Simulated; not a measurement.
# From HSE06 to G0W0: GaP (F-43m)

Wanted: the fundamental gap of GaP (F-43m) with a many-body correction, and what it costs.

Program: an electronic-structure code. Level of theory: HSE06, then G0W0 on it, plane waves, PAW. Results are calculated unless marked as measured.

**What was measured.**

- Gap 2.25 ± 0.04 eV: optical gap from Tauc plot (fundamental, indirect); spectroscopic ellipsometry, Tauc-Lorentz fit and Tauc plot; 300 K; film (GaP layer on Si reference sample) on Si (“Assessment of GaPSb/Si tandem material association properties for photoelectrochemical cells”, 2020, arxiv:2002.02774).

This is a report of a sequence of runs, with most program output left out.

In doubt: masses and optical values from hybrid runs of this build are listed as unsure (step 3), which bears on the screening that GW takes from such a start.

## (1) The structure

The structure is cubic, space group F-43m (No. 216). Conventional cell: a = 5.451 Å, b = 5.451 Å, c = 5.451 Å, α = 90.00°, β = 90.00°, γ = 90.00°. Ga has 4 P at 2.36 Å nearest. P has 4 Ga at 2.36 Å nearest. Farther neighbours are not listed.

The cell and positions come from the Crystallography Open Database and are kept as given unless a step says otherwise. The default PAW set here is soft_2. Its files were made with PBE.

## (2) HSE06 levels on the mesh and at the corners of the zone

The screened hybrid is the usual rung above semilocal functionals: a quarter of exact exchange, cut off beyond a few ångström.

This step: DFT, HSE06, plane waves, PAW.

input.yaml reads:

```yaml
crystal:
  lattice:
    - [0.0, 2.72525, 2.72525]
    - [2.72525, 0.0, 2.72525]
    - [2.72525, 2.72525, 0.0]
  atoms:
    - { symbol: Ga, position: [0.0, 0.0, 0.0] }
    - { symbol: P, position: [0.25, 0.25, 0.25] }
kpoints:
  mp_grid: { grid: [6, 6, 6] }
  band_path:
    path:
      - [0.0, 0.0, 0.0]
      - [-0.5, -0.5, 0.0]
      - [-0.375, -0.375, 0.25]
      - [-0.375, 0.0, 0.375]
      - [0.0, 0.0, 0.5]
      - [-0.5, -0.25, 0.25]
      - [-0.45, -0.45, 0.0]
    npoints: 1
hamiltonian:
  xc: hse06
scf:
  occupations: { method: fixed }
  n_extra_bands: 4
output:
  eigenvalues: true
```

Started as:

```bash
$ dft run input.yaml --threads 3 --pin off --max-ram 64512MiB --backend cuda --events-out ev --progress --plain --runs-dir out --devices 1 --max-vram 24GiB  # rebuilt from the run's record
```

Elapsed: 14 s, on 1 × NVIDIA H100 80GB HBM3 (shared by 3 runs) with 3 threads of AMD EPYC 7R13 (Zen 3), shared host; peak memory 1.2 GiB; 15 s of CPU time.

Numbers from this step:

```yaml
gap: 2.261 eV
valence_top_at: Γ
conduction_bottom_at: k = (-0.450, -0.450, 0.000)
least_direct_gap: 2.800 eV
exact_exchange_fraction: 0.25
```

The gap is indirect, with the least direct gap 0.54 eV higher.

## (3) G0W0 on the 6×6×6 mesh

Now the one-shot GW correction: screening in the RPA, then the self-energy of the levels asked for.

This step: G0W0 on HSE06, plane waves, PAW.

input.yaml, the sections that differ from step 2:

```yaml
kpoints:
  mp_grid: { grid: [6, 6, 6] }
scf:
  occupations: { method: fixed }
gw:
  n_empty_bands: 120
  ecut_chi: 120
  qp_bands: [v2, c2]
  qp_kpoints: band_edges
  screening: { model: contour_deformation }
# crystal, hamiltonian: as in step 2
# output: removed
```

Wall time 17 s (1 × NVIDIA H100 80GB HBM3 (shared by 3 runs) with 3 threads); peak memory 1.4 GiB; 25 s of CPU time.

Numbers from this step:

```
bands summed                                 : 129
RPA ε∞ on this mesh (eigenvalues)            : 8.516, 8.516, 8.516
plane waves in the screening matrix          : 113
q-points in the mesh                         : 216
G0W0 gap on the mesh                         : 2.415 eV
k of the valence top                         : 0, 0, 0
k of the conduction bottom                   : 0, -0.5, -0.5
starting gap on the mesh                     : 2.289 eV
Z at the valence top                         : 0.7910
Z at the conduction bottom                   : 0.8146
least direct G0W0 gap on the computed points : 3.109 eV
```

The gap on the mesh goes from 2.29 eV to 2.41 eV, a correction of +0.13 eV. Between the two edge states, bare exchange in place of the xc potential would open the gap by 4.94 eV, and correlation takes back 4.82 eV. The start differs from the 2.26 eV found before because this mesh misses an edge.

Limits: finite bands, cutoff and mesh; no spin-orbit coupling. v1 is the top filled band, c1 the lowest empty one. Levels before and after the correction, in eV, zero at the valence-band top of each column:

|  | conduction bottom | valence top |
| --- | --- | --- |
| HSE06 | 2.29 | 0.00 |
| G0W0 | 2.41 | 0.00 |

|  | level | occupation | energy (eV) |
| --- | --- | --- | --- |
| HSE06 | Γ v2-v1 | 2 | 0.000 |
| HSE06 | Γ c1 | 0 | 2.800 |
| HSE06 | Γ c2 | 0 | 4.768 |
| HSE06 | (0 -0.5 -0.5) v2-v1 | 2 | -2.927 |
| HSE06 | (0 -0.5 -0.5) c1 | 0 | 2.289 |
| HSE06 | (0 -0.5 -0.5) c2 | 0 | 2.564 |
| G0W0 | Γ v2-v1 | 2 | 0.000 |
| G0W0 | Γ c1 | 0 | 3.109 |
| G0W0 | Γ c2 | 0 | 5.011 |
| G0W0 | (0 -0.5 -0.5) v2-v1 | 2 | -2.901 |
| G0W0 | (0 -0.5 -0.5) c1 | 0 | 2.415 |
| G0W0 | (0 -0.5 -0.5) c2 | 0 | 2.790 |

Mean over the mesh in bins of 0.25 1/Å. Static inverse dielectric function, diagonal against length of q+G:

```
length of q+G (Å⁻¹)  static inverse dielectric function, diagonal
               0.33                                         0.179
               0.49                                         0.205
               0.77                                         0.281
               0.99                                         0.352
               1.24                                         0.424
               1.49                                         0.495
               1.73                                         0.560
               1.99                                         0.626
               2.26                                         0.684
               2.51                                         0.731
               2.75                                         0.770
               3.01                                         0.805
               3.27                                         0.838
               3.51                                         0.864
               3.75                                         0.888
               4.01                                         0.911
               4.25                                         0.928
               4.50                                         0.943
               4.74                                         0.955
               4.99                                         0.964
               5.25                                         0.973
               5.50                                         0.979
```

How the two edges are built up, in eV (the quasiparticle level is the starting level plus Σx plus Σc less Vxc):

```
 run               edge  start      Σx     Σc     Vxc     Z    QP
G0W0        valence top   6.65  -17.04   1.18  -15.63  0.79  6.42
G0W0  conduction bottom   8.94   -6.58  -3.64  -10.11  0.81  8.84
```

For a hybrid start, Vxc holds its share of exact exchange.

The mesh misses an edge: the HSE06 gap is 2.29 eV on it and 2.26 eV over the chosen points and its own mesh together. Taking the shift of +0.13 eV as rigid gives 2.39 eV for the zone.

## (4) What came out

```json
{
  "HSE06 gap": "2.26 eV, indirect",
  "G0W0 gap on the mesh": "2.41 eV, from k = Γ to k = (0.000, -0.500, -0.500)",
  "G0W0 gap over the zone (rigid shift)": "2.39 eV",
  "GW settings": "6×6×6 mesh, 120 empty bands, screening to 120 eV",
  "known limits": "not at the basis limit; no spin-orbit coupling"
}
```

**Reading.** G0W0 changes the gap by +0.13 eV, from 2.29 eV to 2.41 eV on the mesh: the valence edge shifts by −0.23 eV and the conduction edge by −0.11 eV on the run's own scale. Z is 0.79 and 0.81 at the edges, as usual for well-defined quasiparticles. Bands and cutoff are finite, so the gap is not at the basis limit. The miss can reach some tenths of an eV and take either sign; the mesh is an error of its own. Against experiment, by G0W0@HSE06: the gap of 2.39 eV lies +0.14 eV from the measured 2.25 ± 0.04 eV (indirect, 300 K, on Si, 2020). The calculation has static nuclei and no excitons; a measured gap holds zero-point and thermal motion, which mostly lowers it. The many-body steps are scalar-relativistic: spin-orbit coupling is not in them.

[Paths, hosts, dates, memory and timing lines, banners, echoed tables and standing remarks are left out of the program output.]

[Logs are printed without paths, hosts, clocks, repeated set-up lines and the standing remarks that a program may print on its own settings, such as how far it seeks lower states.]

[Runs of the session that timed out or met a known fault of the program may be left out.]

[Cells called generated may have been cut or substituted from an entry of the Crystallography Open Database or the Materials Project.]

[Hosts, paths, dates, database ids (printed as entryN), source tags and the programs' standing remarks are cut or masked in the printed files.]
